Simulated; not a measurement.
## ZnS: what the settings do to the optical spectrum

Aim: to see which settings the spectrum of ZnS depends on, and what each costs. The cell comes from an older database entry, whose edges can differ from later determinations, mostly by under a per cent.

Main program and level: unnamed code; DFT, PBE, plane-wave PAW, default files, scalar-relativistic, independent-particle optical response without local fields.

The database entry behind the starting cell differs from later determinations by our own check (about 0.1 % short), so it need not match the best structure at ambient conditions.

## Step 1: The structure

The structure is cubic, space group F-43m (No. 216). Conventional cell: a = 5.404 Å, b = 5.404 Å, c = 5.404 Å, α = 90.00°, β = 90.00°, γ = 90.00°. Nearest to Zn lie 4 S at 2.34 Å. Nearest to S lie 4 Zn at 2.34 Å. Farther neighbours and most contacts between anions are not listed.

## Step 2: Spectrum

The spectrum is a sum over vertical transitions between filled and empty bands at the fixed density, so many empty bands are needed.

File input.yaml:

```yaml
crystal:
  lattice:
    - [0.0, 2.702, 2.702]
    - [2.702, 0.0, 2.702]
    - [2.702, 2.702, 0.0]
  atoms:
    - { symbol: Zn, position: [0.75, 0.75, 0.75] }
    - { symbol: S, position: [0.0, 0.0, 0.0] }
kpoints:
  mp_grid: { grid: [8, 8, 8] }
scf:
  occupations: { method: fixed }
hamiltonian:
  xc: pbe
  pseudopotentials: { kind: paw }
output:
  optics:
    e_range: [0, 14]
    de: 0.05
    sigma: 0.1
    nscf_kmesh: { grid: [8, 8, 8] }
    bands: { spectra_wanted_up_to: 14 }
```

Started as:

```console
dft run input.yaml --threads 4 --pin off --max-ram 8192MiB --backend cpu --events-out ev --progress --plain --runs-dir out
```

Numbers of over 12 decimals in the logs are rounded to 6 here.

The log of the run:

```text
[...]
Crystal: 2 atoms, lattice volume = 39.454 Å³
Basis set: ecut = 420 eV, 749 PW (Γ)
Bands: 13, of which v1, the nominal top of the filled ones, is band 9 counted from 1 (8 counted from 0)
[...]
Space group: F-43m (ITA 216), of the structure as read, at distance tolerance 3.4e-5 Å
k-points: 29 of 512 (time reversal used)
[...]
preconditioner: auto → none  [insulator: Δε(μ)=2.102 eV  Ē_g=12.204 eV  n_scr=14 (ndim 8)  ℏωp=25.1 eV  f_vac=0.026  ε∞_Penn≈5.2]
[...]
SCF 1 converged in 8 iterations: F = -4222.729904 eV  dr2 = 3.71e-12
[...]
SCF converged after 8 iterations
Free energy (F): -4222.729904 eV
[...]
Fermi energy:    5.786927 eV
[...]
(head of the table of spectra)
# eps_inf(xx yy zz) = 6.304133 6.304133 6.304133
# eps_inf_bands = all
# eps_inf_summed_bands(xx yy zz) = 6.223286 6.223286 6.223286
# eps_inf_completed(xx yy zz) = 6.304133 6.304133 6.304133
# k_sum = mesh_cells
# eps2_relative_error = 0.0016
# eps_inf_relative_error = 0.0039
# f_sum_n_eff(xx yy zz) = 8.288394 8.288394 8.288394 of n_electrons = 18.000000
# f_sum_n_eff_momentum_only(xx yy zz) = 9.211895 9.211895 9.211895
# n_bands = 23
# n_bands_set_by = photon_energy
# valid_up_to_ev = 21.929097
# evaluated_top_ev = 39.050000
# all_electron_strengths = true
# band_completion = completed
# lanczos_steps = 7
# wanted_up_to_ev = 14.000000
# change_inside_cells = 0.0001 (estimated)
```

Elapsed: 7 s, on 4 threads of Intel Xeon at 2.50GHz (Skylake/Cascade Lake), shared host; peak memory 0.51 GiB; 24 s of CPU time.

Numbers from this step:

| Item | Value |
| --- | --- |
| electronic dielectric constant ε∞, mean over x, y and z (by symmetry where fewer were run) | 6.304 |
| absorption onset, first axis (α over 10⁴ cm⁻¹, or the direct gap if that lies higher) | 2.145 eV |
| main peak of Im epsilon, first axis | 5.940 eV |
| photocurrent from vertical transitions in a film 500 nm thick on a perfect mirror (two passes), AM1.5G, no front reflection, all carriers collected | 11.35 mA/cm² |
| least direct gap on the mesh | 2.109 eV |
| bands summed | 23 |
| spectra valid up to | 21.93 eV |
| program's estimate of the k-sum error in Im epsilon | 0.16 % |
| electrons in the f-sum | 8.288 |

The Im ε, any direction by photon energy; read off at these points:

photon energy (eV), Im ε, any direction and a bar:
```
    1.750        0.0 
    2.000        0.0 
    2.250        0.5 #
    2.500        0.8 #
    2.750        1.0 #
    3.000        1.2 ##
    3.250        1.4 ##
    3.500        1.7 ##
    3.750        2.2 ###
    4.000        3.3 #####
    4.250        6.6 #########
    4.500        6.2 #########
    4.750        5.7 ########
    5.000        5.4 #######
    5.250        5.3 #######
    5.500        5.8 ########
    5.750       12.7 ##################
    5.950       21.8 ##############################
    6.000       20.1 ############################
    6.250       11.8 ################
    6.500        9.3 #############
    6.750        7.3 ##########
    7.000        6.4 #########
    7.250        7.8 ###########
    7.400       10.6 ###############
    7.500        9.6 #############
    7.750        8.9 ############
    8.000        7.4 ##########
    8.250        6.0 ########
    8.500        5.0 #######
    8.750        4.3 ######
    9.000        3.8 #####
    9.250        3.2 ####
    9.500        2.7 ####
    9.750        2.5 ###
   10.000        2.4 ###
   10.250        2.7 ####
   10.500        2.9 ####
   10.750        2.5 ###
   11.000        2.0 ###
   11.250        1.7 ##
   11.500        1.6 ##
   11.750        1.6 ##
   12.000        1.6 ##
   12.250        1.6 ##
   12.500        1.4 ##
   12.750        1.2 ##
   13.000        1.1 ##
   13.250        1.0 #
   13.500        1.1 ##
   13.750        1.0 #
   14.000        0.9 #
```

The most distinct maxima of the Im ε, any direction lie at 5.95 and 7.40 eV, the highest at 5.95 eV. 

## Step 3: Scissors of 0.4 eV

The gap is opened by hand; the transitions move up and the static response falls.

input.yaml, as its differences from that of step 2:

```diff
@@ -20,2 +20,3 @@
     sigma: 0.1
+    scissors: 0.4
     nscf_kmesh: { grid: [8, 8, 8] }
```

The log of the run:

```text
[...]
Crystal: 2 atoms, lattice volume = 39.454 Å³
Basis set: ecut = 420 eV, 749 PW (Γ)
Bands: 13, of which v1, the nominal top of the filled ones, is band 9 counted from 1 (8 counted from 0)
[...]
k-points: 29 of 512 (time reversal used)
[...]
SCF 1 converged in 8 iterations: F = -4222.729904 eV  dr2 = 3.71e-12
[...]
SCF converged after 8 iterations
Free energy (F): -4222.729904 eV
[...]
Fermi energy:    5.786927 eV
[...]
(head of the table of spectra)
# eps_inf(xx yy zz) = 5.971016 5.971016 5.971016
# eps_inf_bands = all
# eps_inf_summed_bands(xx yy zz) = 5.887234 5.887234 5.887234
# eps_inf_completed(xx yy zz) = 5.971016 5.971016 5.971016
# k_sum = mesh_cells
# eps2_relative_error = 0.0016
# eps_inf_relative_error = 0.0038
# f_sum_n_eff(xx yy zz) = 8.203844 8.203844 8.203844 of n_electrons = 18.000000
# f_sum_n_eff_momentum_only(xx yy zz) = 9.129269 9.129269 9.129269
# n_bands = 22
# n_bands_set_by = photon_energy
# valid_up_to_ev = 20.685366
# evaluated_top_ev = 39.350000
# all_electron_strengths = true
# band_completion = completed
# lanczos_steps = 8
# wanted_up_to_ev = 14.000000
# change_inside_cells = 0.0001 (estimated)
```

It took 7.4 s on 4 threads; peak memory 0.51 GiB; 25 s of CPU time.

Numbers from this step:

| Quantity | Value |
| --- | --- |
| electronic dielectric constant ε∞, mean over x, y and z (by symmetry where fewer were run) | 5.971 |
| absorption onset, first axis (α over 10⁴ cm⁻¹, or the direct gap if that lies higher) | 2.529 eV |
| main peak of Im epsilon, first axis | 6.340 eV |
| photocurrent from vertical transitions in a film 500 nm thick on a perfect mirror (two passes), AM1.5G, no front reflection, all carriers collected | 5.654 mA/cm² |
| least direct gap on the mesh | 2.509 eV |
| bands summed | 22 |
| spectra valid up to | 20.69 eV |
| electrons in the f-sum | 8.204 |

The Im ε has structure finer than the step of the table below, so its rows give means over 0.5 eV, whole bins alone (the curve runs from 0 to 14 eV). Peaks (eV: height): base run 5.95: 21.8, 7.40: 10.6; scissors of 0.4 eV 6.35: 21.8, 7.80: 10.6.

The runs together. The Im ε by photon energy; means over each step:

```
photon energy (eV)  base run  scissors of 0.4 eV
               1.5         0                   0
               2.0     0.115                   0
               2.5     0.823               0.236
               3.0      1.23               0.918
               3.5      1.73                1.31
               4.0      3.81                1.90
               4.5      6.18                4.67
               5.0      5.41                5.98
               5.5      6.90                5.37
               6.0      16.7                8.92
               6.5      9.48                15.9
               7.0      6.71                8.59
               7.5      9.34                7.12
               8.0      7.51                9.29
               8.5      5.08                6.90
               9.0      3.81                4.77
               9.5      2.79                3.59
              10.0      2.49                2.65
              10.5      2.80                2.56
              11.0      2.03                2.71
              11.5      1.59                1.88
              12.0      1.58                1.58
              12.5      1.36                1.58
              13.0      1.09                1.28
              13.5      1.06                1.07
```

ε∞ goes from 6.30 to 5.97, the least direct gap goes from 2.11 to 2.51 eV, the onset goes from 2.14 to 2.53 eV and the main peak goes from 5.94 to 6.34 eV, at about the same cost.

## Step 4: Scissors of 0.8 eV

A scissors shift moves all empty bands up rigidly, as a cheap stand-in for the quasiparticle correction.

input.yaml, as its differences from that of step 3:

```diff
@@ -20,3 +20,3 @@
     sigma: 0.1
-    scissors: 0.4
+    scissors: 0.8
     nscf_kmesh: { grid: [8, 8, 8] }
```

The log of the run:

```text
[...]
Crystal: 2 atoms, lattice volume = 39.454 Å³
Basis set: ecut = 420 eV, 749 PW (Γ)
Bands: 13, of which v1, the nominal top of the filled ones, is band 9 counted from 1 (8 counted from 0)
[...]
k-points: 29 of 512 (time reversal used)
[...]
SCF 1 converged in 8 iterations: F = -4222.729904 eV  dr2 = 3.71e-12
[...]
SCF converged after 8 iterations
Free energy (F): -4222.729904 eV
[...]
Fermi energy:    5.786927 eV
[...]
(head of the table of spectra)
# eps_inf(xx yy zz) = 5.682042 5.682042 5.682042
# eps_inf_bands = all
# eps_inf_summed_bands(xx yy zz) = 5.598919 5.598919 5.598919
# eps_inf_completed(xx yy zz) = 5.682042 5.682042 5.682042
# k_sum = mesh_cells
# eps2_relative_error = 0.0016
# eps_inf_relative_error = 0.0038
# f_sum_n_eff(xx yy zz) = 8.203844 8.203844 8.203844 of n_electrons = 18.000000
# f_sum_n_eff_momentum_only(xx yy zz) = 9.129269 9.129269 9.129269
# n_bands = 22
# n_bands_set_by = photon_energy
# valid_up_to_ev = 21.085366
# evaluated_top_ev = 39.750000
# all_electron_strengths = true
# band_completion = completed
# lanczos_steps = 8
# wanted_up_to_ev = 14.000000
# change_inside_cells = 0.0001 (estimated)
```

Run time: 7.9 s. Hardware: 4 threads; peak memory 0.51 GiB; 26 s of CPU time.

Read-outs, printed or worked out from the files:

- electronic dielectric constant ε∞, mean over x, y and z (by symmetry where fewer were run): 5.682
- absorption onset, first axis (α over 10⁴ cm⁻¹, or the direct gap if that lies higher): 2.917 eV
- main peak of Im epsilon, first axis: 6.740 eV
- photocurrent from vertical transitions in a film 500 nm thick on a perfect mirror (two passes), AM1.5G, no front reflection, all carriers collected: 2.230 mA/cm²
- least direct gap on the mesh: 2.909 eV
- spectra valid up to: 21.09 eV

The runs together. The Im ε by photon energy; read off at these points:

```
photon energy (eV)  base run  scissors of 0.8 eV
             1.750         0                   0
             2.000    0.0140                   0
             2.250     0.522                   0
             2.500     0.838                   0
             2.750      1.04             0.00242
             3.000      1.22               0.405
             3.250      1.43               0.790
             3.500      1.70                1.00
             3.750      2.15                1.18
             4.000      3.27                1.38
             4.250      6.60                1.63
             4.500      6.17                2.04
             4.750      5.67                2.90
             5.000      5.37                6.22
             5.250      5.32                6.29
             5.500      5.77                5.75
             5.750      12.7                5.42
             5.950      21.8                5.31
             6.000      20.1                5.31
             6.250      11.8                5.57
             6.500      9.33                10.5
             6.750      7.27                21.8
             7.000      6.39                12.3
             7.250      7.84                9.99
             7.400      10.6                8.31
             7.500      9.57                7.57
             7.750      8.89                6.48
             8.000      7.44                6.97
             8.250      6.02                10.2
             8.500      5.03                8.75
             8.750      4.35                7.80
             9.000      3.82                6.26
             9.250      3.25                5.21
             9.500      2.73                4.45
             9.750      2.48                3.95
            10.000      2.43                3.35
            10.250      2.71                2.83
            10.500      2.89                2.50
            10.750      2.50                2.43
            11.000      2.02                2.62
            11.250      1.66                2.89
            11.500      1.57                2.62
            11.750      1.57                2.10
            12.000      1.58                1.72
            12.250      1.58                1.56
            12.500      1.35                1.58
            12.750      1.17                1.57
            13.000      1.09                1.60
            13.250      1.03                1.42
            13.500      1.11                1.19
            13.750     0.979                1.08
            14.000     0.888                1.04
```

ε∞ goes from 6.30 to 5.68, the least direct gap goes from 2.11 to 2.91 eV, the onset goes from 2.14 to 2.92 eV and the main peak goes from 5.94 to 6.74 eV, at about the same cost.

## Step 5: Scissors of 1.2 eV

input.yaml, as its differences from that of step 4:

```diff
@@ -20,3 +20,3 @@
     sigma: 0.1
-    scissors: 0.8
+    scissors: 1.2
     nscf_kmesh: { grid: [8, 8, 8] }
```

The log of the run:

```text
[...]
Crystal: 2 atoms, lattice volume = 39.454 Å³
Basis set: ecut = 420 eV, 749 PW (Γ)
Bands: 13, of which v1, the nominal top of the filled ones, is band 9 counted from 1 (8 counted from 0)
[...]
k-points: 29 of 512 (time reversal used)
[...]
SCF 1 converged in 8 iterations: F = -4222.729904 eV  dr2 = 3.71e-12
[...]
SCF converged after 8 iterations
Free energy (F): -4222.729904 eV
[...]
Fermi energy:    5.786927 eV
[...]
(head of the table of spectra)
# eps_inf(xx yy zz) = 5.428380 5.428380 5.428380
# eps_inf_bands = all
# eps_inf_summed_bands(xx yy zz) = 5.345825 5.345825 5.345825
# eps_inf_completed(xx yy zz) = 5.428380 5.428380 5.428380
# k_sum = mesh_cells
# eps2_relative_error = 0.0016
# eps_inf_relative_error = 0.0040
# f_sum_n_eff(xx yy zz) = 8.203844 8.203844 8.203844 of n_electrons = 18.000000
# f_sum_n_eff_momentum_only(xx yy zz) = 9.129269 9.129269 9.129269
# n_bands = 22
# n_bands_set_by = photon_energy
# valid_up_to_ev = 21.485366
# evaluated_top_ev = 40.150000
# all_electron_strengths = true
# band_completion = completed
# lanczos_steps = 7
# wanted_up_to_ev = 14.000000
# change_inside_cells = 0.0001 (estimated)
```

It took 7.9 s on 4 threads; peak memory 0.51 GiB.

This step gave:

```
electronic dielectric constant ε∞, mean over x, y and z (by symmetry where fewer were run)                                                          : 5.428
absorption onset, first axis (α over 10⁴ cm⁻¹, or the direct gap if that lies higher)                                                               : 3.309 eV
main peak of Im epsilon, first axis                                                                                                                 : 7.140 eV
photocurrent from vertical transitions in a film 500 nm thick on a perfect mirror (two passes), AM1.5G, no front reflection, all carriers collected : 0.7552 mA/cm²
least direct gap on the mesh                                                                                                                        : 3.309 eV
spectra valid up to                                                                                                                                 : 21.49 eV
```

The runs together. Im ε against photon energy; read off at these points:

```
photon energy (eV)  base run  scissors of 1.2 eV
             1.750         0                   0
             2.000    0.0140                   0
             2.250     0.522                   0
             2.500     0.838                   0
             2.750      1.04                   0
             3.000      1.22                   0
             3.250      1.43              0.0536
             3.500      1.70               0.611
             3.750      2.15               0.886
             4.000      3.27                1.08
             4.250      6.60                1.26
             4.500      6.17                1.48
             4.750      5.67                1.77
             5.000      5.37                2.29
             5.250      5.32                3.82
             5.500      5.77                6.65
             5.750      12.7                6.05
             5.950      21.8                5.67
             6.000      20.1                5.60
             6.250      11.8                5.34
             6.500      9.33                5.35
             6.750      7.27                6.21
             7.000      6.39                15.4
             7.150      6.54                21.8
             7.250      7.84                17.3
             7.400      10.6                12.3
             7.500      9.57                11.5
             7.750      8.89                8.78
             8.000      7.44                7.02
             8.250      6.02                6.35
             8.500      5.03                9.09
             8.750      4.35                9.05
             9.000      3.82                8.87
             9.250      3.25                7.11
             9.500      2.73                5.79
             9.750      2.48                4.86
            10.000      2.43                4.25
            10.250      2.71                3.69
            10.500      2.89                3.15
            10.750      2.50                2.65
            11.000      2.02                2.46
            11.250      1.66                2.45
            11.500      1.57                2.80
            11.750      1.57                2.86
            12.000      1.58                2.38
            12.250      1.58                1.94
            12.500      1.35                1.62
            12.750      1.17                1.58
            13.000      1.09                1.56
            13.250      1.03                1.60
            13.500      1.11                1.55
            13.750     0.979                1.29
            14.000     0.888                1.14
```

ε∞ goes from 6.30 to 5.43, the least direct gap goes from 2.11 to 3.31 eV, the onset goes from 2.14 to 3.31 eV and the main peak goes from 5.94 to 7.14 eV, at about the same cost.

(Continued in part 2 of 2.)

[Logs are printed without paths, hosts, clocks, repeated set-up lines and the standing remarks that a program may print on its own settings, such as how far it seeks lower states.]

[Hosts, paths, dates, database ids (printed as entryN), source tags and the programs' standing remarks are cut or masked in the printed files.]
